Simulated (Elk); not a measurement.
## MnBr2: energy over the lowest, ferro + against volume, fitted and tested on a withheld row

The database entry behind the starting cell has ideal inner coordinates that were not refined, so it need not match the best structure at ambient conditions.

System: MnBr2, 1 Mn and 2 Br in the cell, space group P-3m1. From the study “How volume moves the moments of MnBr2”.

Method: LDA (Perdew-Wang); all-electron APW+lo (Elk 11.2.3 (patched build)). Settings shared by all rows: 6×6×6 k-mesh, RK_max 7, smearing width 0.0816342 eV.

Results; the value marked ? is withheld:

| volume (factor) | energy over the lowest, ferro + (meV an atom) |
| --- | --- |
| 0.85 | 26.1 |
| 0.9 | 0.0 |
| 0.95 | 3.3 |
| 1 | ? |
| 1.05 | 62.1 |
| 1.1 | 112.2 |
| 1.16 | 179.8 |

**Question.** Choose a law, fit it, and give the withheld energy over the lowest, ferro + (volume = 1 factor).

**Law.** Energy against volume follows the Birch–Murnaghan form, which is a polynomial in the Eulerian strain: third order, a cubic in t = (V/1)^(−2/3) − 1. In symbols, E = c0 + c1 t + c2 t² + c3 t³, with energy over the lowest, ferro + in meV an atom.

**Fit.** Least squares on 6 rows gives c0 = 25.321, c1 = -927.243, c2 = 7841.24 and c3 = 2747.12.

| volume (factor) | t | computed | fit | computed − fit |
| --- | --- | --- | --- | --- |
| 0.85 | 0.11443 | 26.1 | 26.01 | 0.09 |
| 0.9 | 0.072766 | 0.0 | 0.43 | -0.43 |
| 0.95 | 0.034787 | 3.3 | 2.67 | 0.63 |
| 1.05 | -0.032003 | 62.1 | 62.94 | -0.84 |
| 1.1 | -0.061564 | 112.2 | 111.48 | 0.72 |
| 1.16 | -0.094209 | 179.8 | 179.97 | -0.17 |

The slope vanishes at t = 0.05739, so the minimum lies at V = 1 × (1 + t)^(−3/2) = 0.9197. That is the minimum of this magnetic state alone.

Shape and fractional positions are held, so this modulus can lie above that of a cell free to relax.

**Prediction.** At volume = 1 factor, t = 0, so the law predicts 25.32 meV an atom. The computed value is 24.3 meV an atom, 1.02 below the prediction. The row lies between fitted rows, so this is an interpolation. The miss is 1.8 times the rms residual of the fit, 0.55.

Measured cost of this study's runs, whether or not they are used above (Elk, MnBr2, 3 atoms, k-mesh 6×6×6), all on 4 threads of Arm Neoverse V1, shared host:

| level | runs | wall time |
| --- | --- | --- |
| LDA, LAPW, spin-polarised | 7 | 45 to 50 s each |
| LDA, LAPW | 7 | 8.1 to 11 s each |

[Hosts, paths, dates, database ids (printed as entryN), source tags and the programs' standing remarks are cut or masked in the printed files.]

[Where a cell is said to come from a database of computed structures, the database is the Materials Project.]
